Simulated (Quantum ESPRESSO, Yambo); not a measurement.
Planning a run of Yambo 5.3.0 on P (Cmce). The input:

```
HF_and_locXC
gw0
dyson
ppa
em1d
rim_cut
RandQpts= 1000000
RandGvec= 1 RL
EXXRLvcs= 36 Ry
VXCRLvcs= 144 Ry
Chimod= "HARTREE"
% BndsRnXp
 1 | 196 |
%
NGsBlkXp= 13 Ry
% LongDrXp
 1 | 1 | 1 |
%
% GbndRnge
 1 | 196 |
%
DysSolver= "n"
ExtendOut
PPAPntXp= 27.21138 eV
% QPkrange
 13 | 13 | 9 | 12 |
 1 | 1 | 9 | 12 |
%
GDamping= 0.01 eV
```

```sh
OMP_NUM_THREADS=1 mpirun -n 4 yambo -F gw4.in -J gw4,gw1_W -C gw4 > gw4.log
```

The stored states that it reads are on a 4×4×2 mesh. It takes space group Cmce (No. 64, orthorhombic). The conventional cell has a = 3.316 Å, b = 10.484 Å, c = 4.379 Å, α = 90.00°, β = 90.00°, γ = 90.00°. Nearest to P lie 3 P at 2.22 to 2.24 Å.

Q: Estimate wall time and host memory on 4 MPI ranks of Intel Xeon Platinum 8259CL at 2.50GHz (Skylake/Cascade Lake), shared host.

It took 1.8 min; on shared hardware allow 54 s to 3.6 min. Peak host memory was 2.0 GiB.

The screening grows as filled bands × empty bands × pairs of k points, times the square of the screening basis for the matrix.

[Paths, hosts, dates, memory and timing lines, banners, echoed tables and standing remarks are left out of the program output.]

[Logs are printed without paths, hosts, clocks, repeated set-up lines and the standing remarks that a program may print on its own settings, such as how far it seeks lower states.]

[Runs of the session that timed out or met a known fault of the program may be left out.]

[Hosts, paths, dates, database ids (printed as entryN), source tags and the programs' standing remarks are cut or masked in the printed files.]

[This study's Quantum ESPRESSO runs used version 7.5.]
